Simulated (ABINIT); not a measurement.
BeTe (F-43m), treated twice.

The database entry behind the starting cell differs from later determinations by our own check (an axis about 1.5 % short against later determinations), so it need not match the best structure at ambient conditions.

It takes space group F-43m (No. 216, cubic). The conventional cell has a = 5.540 Å, b = 5.540 Å, c = 5.540 Å, α = 90.00°, β = 90.00°, γ = 90.00°. Nearest to Be lie 4 Te at 2.40 Å. Nearest to Te lie 4 Be at 2.40 Å. Farther neighbours and most contacts between anions are not listed.

```xyz
2
Lattice="0.0000 2.7700 2.7700 2.7700 0.0000 2.7700 2.7700 2.7700 0.0000" Properties=species:S:1:pos:R:3 pbc="T T T"
Be    0.0000    0.0000    0.0000
Te    1.3850    1.3850    1.3850
```

The cell and positions come from the Crystallography Open Database and are kept as given unless a step says otherwise. Spin-orbit coupling is left out unless a run names it.

The first (ABINIT, G0W0 on LDA, norm-conserving files, 4×4×4 mesh, 38 bands, screening to 106.1 eV, Godby-Needs plasmon pole) moved the gap on the mesh from 1.77 eV to 3.04 eV.

Q: What gap does the second give (ABINIT, evGW0 on LDA, norm-conserving files, 4×4×4 mesh, 38 bands, screening to 106.1 eV, Godby-Needs plasmon pole, carried to self-consistency)?

3.20 eV, that is +0.16 eV from the first. Updating the levels in G widens the gap a little.

The 4×4×4 mesh is coarse for this cell, which bears on the long-range parts of exchange and screening.

The norm-conserving file of at least one element keeps a d shell over frozen s and p shells of the same row. Exchange with those shells is missing from the self-energy, an error of 0.3 to 0.9 eV in cases checked, whose sign depends on which edge lies on those atoms.

Measured cost of this study's runs, whether or not they are used above (ABINIT, LDA, BeTe, 2 atoms, cutoff 38 Ha), all on 4 MPI ranks of Arm Neoverse N1, shared host:

| run | k-mesh | bands | screening cutoff | frequencies | runs | wall time |
| --- | --- | --- | --- | --- | --- | --- |
| SCF | 6×6×6 | – | – | – | 1 | 15 s |
| states at fixed density | 4×4×4 | 42 | – | – | 1 | 12 s |
| screening | 4×4×4 | 38 | 3.9 Ha | plasmon pole | 1 | 13 s |
| G0W0 self-energy | 4×4×4 | 38 | 3.9 Ha | plasmon pole | 1 | 5.6 s |
| evGW0 self-energy, one cycle | 4×4×4 | 38 | 3.9 Ha | plasmon pole | 4 | 51 to 52 s each |

Each time is that of one step. Some steps read the files of earlier runs, which need not all be listed here.

[Paths, hosts, dates, memory and timing lines, banners, echoed tables and standing remarks are left out of the program output.]

[Logs are printed without paths, hosts, clocks, repeated set-up lines and the standing remarks that a program may print on its own settings, such as how far it seeks lower states.]

[Runs of the session that timed out or met a known fault of the program may be left out.]

[Hosts, paths, dates, database ids (printed as entryN), source tags and the programs' standing remarks are cut or masked in the printed files.]

[G0W0 gaps are taken among the corrected bands and points alone; a level outside them can change the order at an edge.]

[Where the unnamed code stands beside ABINIT at settings called matched, ABINIT's density can come from a denser mesh and the files from another edition; pairs whose starting gaps differed by over 0.03 eV were left out, so agreement reads better than it is.]
